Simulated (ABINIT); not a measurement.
# K2S (Fm-3m): G0W0 in ABINIT against the bands in the self-energy, part 2 of 2

Wanted: the cheapest bands in the self-energy that holds the gap of K2S (Fm-3m).

ABINIT 10.8.3; PBE and many-body steps on it, plane waves. Known limits of the many-body steps: not at the basis limit; coarse k mesh.

So far. Step 2 (Screening, 2×2×2 mesh, 176 bands, screening to 176.9 eV): Local fields lower ε∞ by 18 %. On a Γ-centred mesh this coarse the value itself is usually too large, while a short band sum pulls it down.

### 5. 53 bands

Level of this step: G0W0 on PBE, plane waves, norm-conserving pseudopotentials (ABINIT).

The self-energy is evaluated for the states that the input lists, and the levels follow from it, in one-shot runs by the linearised quasiparticle equation.

The input, run.abi:

```
acell 3*1.0 Angstrom
rprim 
  -0.000000000000 3.695500000000 3.695500000000
  3.695500000000 -0.000000000000 3.695500000000
  3.695500000000 3.695500000000 -0.000000000000
ntypat 2
znucl 19 16
natom 3
typat 1 1 2
xred 
  0.250000000000 0.250000000000 0.250000000000
  0.750000000000 0.750000000000 0.750000000000
  0.000000000000 0.000000000000 0.000000000000
pp_dirpath "pseudos"
pseudos "K.upf, S.upf"
ecut 33
ngkpt 2 2 2
nshiftk 1
shiftk 0 0 0
kptopt 1
chksymbreak 0
istwfk *1
occopt 1
irdwfk 1
optdriver 4
nband 53
gwcalctyp 0
ecutsigx 33
symsigma 1
nkptgw 2
kptgw 
  0.5000000000 0.5000000000 0.0000000000
  0.0000000000 0.0000000000 0.0000000000
bdgw 
  11 14
  10 15
ecuteps 6.5
irdscr 1
ppmodel 1
indata_prefix "in"
outdata_prefix "out"
tmpdata_prefix "tmp"
```

Run with:

```console
> OMP_NUM_THREADS=1 mpirun -n 4 abinit run.abi > log
```

The log of the run:

```text
.Version 10.8.3 of ABINIT. v10.8.2 released Aug 2026.

 Symmetries : space group Fm -3 m (#225); Bravais cF (face-center cubic)
[... echo of the input left out ...]
== DATASET  1 ==================================================================
-   mpi_nproc: 4, omp_nthreads: 1 (-1 if OMP is not activated)

--- !DatasetInfo
iteration_state: {dtset: 1, }
dimensions: {natom: 3, nkpt: 3, mband: 53, nsppol: 1, nspinor: 1, nspden: 1, mpw: 6218, }
cutoff_energies: {ecut:  33.0, pawecutdg:  -1.0, }
[...]
Band     E0 <VxcDFT>   SigX SigC(E0)      Z dSigC/dE  Sig(E)    E-E0       E
[...]
14   7.147  -8.988  -4.067  -2.754   0.837  -0.195  -7.175   1.813   8.960
       15   7.147  -8.988  -4.067  -2.754   0.837  -0.195  -7.175   1.813   8.960

== END DATASET(S) ==============================================================
================================================================================

 -outvars: echo values of variables after computation  --------
           etotal      0.0000000000E+00
            nband          53
             nkpt           3
          spgroup         225
 [... the other variables as echoed above ...]

 Calculation completed.
```

Wall time 8.3 s (4 MPI ranks of Arm Neoverse V2, shared host); peak memory 0.92 GiB.

This step gave:

* G0W0 gap on the points computed: 3.636 eV
* starting gap on the mesh: 2.395 eV
* k of the valence top: 0.5, 0.5, 0
* k of the conduction bottom: 0, 0, 0
* least direct G0W0 gap on the computed points: 3.841 eV

The gap on the mesh goes from 2.40 eV to 3.64 eV, a correction of +1.24 eV.

### 6. 108 bands

run.abi: that of step 5 with these lines changed.

```diff
@@ -25,3 +25,3 @@
 optdriver 4
-nband 53
+nband 108
 gwcalctyp 0
```

The log of the run:

```text
.Version 10.8.3 of ABINIT. v10.8.2 released Aug 2026.

 Symmetries : space group Fm -3 m (#225); Bravais cF (face-center cubic)
[... echo of the input left out ...]
== DATASET  1 ==================================================================
-   mpi_nproc: 4, omp_nthreads: 1 (-1 if OMP is not activated)

--- !DatasetInfo
iteration_state: {dtset: 1, }
dimensions: {natom: 3, nkpt: 3, mband: 108, nsppol: 1, nspinor: 1, nspden: 1, mpw: 6218, }
cutoff_energies: {ecut:  33.0, pawecutdg:  -1.0, }
[...]
Band     E0 <VxcDFT>   SigX SigC(E0)      Z dSigC/dE  Sig(E)    E-E0       E
[...]
14   7.147  -8.988  -4.067  -3.064   0.833  -0.200  -7.441   1.547   8.694
       15   7.147  -8.988  -4.067  -3.064   0.833  -0.200  -7.441   1.547   8.694

== END DATASET(S) ==============================================================
================================================================================

 -outvars: echo values of variables after computation  --------
           etotal      0.0000000000E+00
            nband         108
             nkpt           3
          spgroup         225
 [... the other variables as echoed above ...]

 Calculation completed.
```

Run time: 14 s. Hardware: 4 MPI ranks; peak memory 1.1 GiB.

Numbers from this step:

```yaml
g0w0_gap_on_the_points_computed: 3.805 eV
starting_gap_on_the_mesh: 2.395 eV
k_of_the_valence_top: 0.5, 0.5, 0
k_of_the_conduction_bottom: 0, 0, 0
least_direct_g0w0_gap_on_the_computed_points: 3.999 eV
```

Against the run before, the gap moves by +0.169 eV.

### 7. 176 bands

run.abi: that of step 6 with these lines changed.

```diff
@@ -25,3 +25,3 @@
 optdriver 4
-nband 108
+nband 176
 gwcalctyp 0
```

The log of the run:

```text
.Version 10.8.3 of ABINIT. v10.8.2 released Aug 2026.

 Symmetries : space group Fm -3 m (#225); Bravais cF (face-center cubic)
[... echo of the input left out ...]
== DATASET  1 ==================================================================
-   mpi_nproc: 4, omp_nthreads: 1 (-1 if OMP is not activated)

--- !DatasetInfo
iteration_state: {dtset: 1, }
dimensions: {natom: 3, nkpt: 3, mband: 176, nsppol: 1, nspinor: 1, nspden: 1, mpw: 6218, }
cutoff_energies: {ecut:  33.0, pawecutdg:  -1.0, }
[...]
Band     E0 <VxcDFT>   SigX SigC(E0)      Z dSigC/dE  Sig(E)    E-E0       E
[...]
14   7.147  -8.988  -4.067  -3.178   0.832  -0.202  -7.537   1.450   8.598
       15   7.147  -8.988  -4.067  -3.178   0.832  -0.202  -7.537   1.450   8.598

== END DATASET(S) ==============================================================
================================================================================

 -outvars: echo values of variables after computation  --------
           etotal      0.0000000000E+00
            nband         176
             nkpt           3
          spgroup         225
 [... the other variables as echoed above ...]

 Calculation completed.
```

Elapsed: 20 s, on 4 MPI ranks; peak memory 1.3 GiB.

Numbers from this step:

```
G0W0 gap on the points computed              : 3.867 eV
starting gap on the mesh                     : 2.395 eV
k of the valence top                         : 0.5, 0.5, 0
k of the conduction bottom                   : 0, 0, 0
least direct G0W0 gap on the computed points : 4.057 eV
```

Against the run before, the gap moves by +0.062 eV.

### 8. The runs together

Times are wall times on 4 MPI ranks of Arm Neoverse V2, shared host, good to a factor of about two. A run's time includes the screening step that it read.

```csv
run,mesh,bands,screening cutoff (eV),DFT gap (eV),gap on the mesh (eV),direct (eV),ε∞ used,time
20 bands,2×2×2,20,176.9,2.395,3.197,3.416,3.52,17 s
26 bands,2×2×2,26,176.9,2.395,3.270,3.502,3.52,18 s
53 bands,2×2×2,53,176.9,2.395,3.636,3.841,3.52,21 s
108 bands,2×2×2,108,176.9,2.395,3.805,3.999,3.52,26 s
176 bands,2×2×2,176,176.9,2.395,3.867,4.057,3.52,33 s
```

### 9. Summary of results

```json
{
 "20 bands": "3.197 eV",
 "26 bands": "3.270 eV",
 "53 bands": "3.636 eV",
 "108 bands": "3.805 eV",
 "176 bands": "3.867 eV",
 "known limits": "not at the basis limit; coarse k mesh"
}
```

The setting moved: bands in the self-energy. From 20 bands to 176 bands the gap moves by +0.67 eV. The last step still moves it by +0.062 eV. Bands and screening cutoff are coupled, so a series along one setting does not show full convergence. Bands and cutoff are finite, so the gap is not at the basis limit. The miss can reach some tenths of an eV and take either sign; the mesh is an error of its own. In the G0W0 runs levels were corrected at 2 k points alone, so a gap called «on the mesh» is the least over those, and an edge elsewhere would be missed. The 2×2×2 mesh is coarse for this cell, which bears on the long-range parts of exchange and screening.

[Paths, hosts, dates, memory and timing lines, banners, echoed tables and standing remarks are left out of the program output.]

[Logs are printed without paths, hosts, clocks, repeated set-up lines and the standing remarks that a program may print on its own settings, such as how far it seeks lower states.]

[Runs of the session that timed out or met a known fault of the program may be left out.]

[Hosts, paths, dates, database ids (printed as entryN), source tags and the programs' standing remarks are cut or masked in the printed files.]

[G0W0 gaps are taken among the corrected bands and points alone; a level outside them can change the order at an edge.]

[Where the unnamed code stands beside ABINIT at settings called matched, ABINIT's density can come from a denser mesh and the files from another edition; pairs whose starting gaps differed by over 0.03 eV were left out, so agreement reads better than it is.]
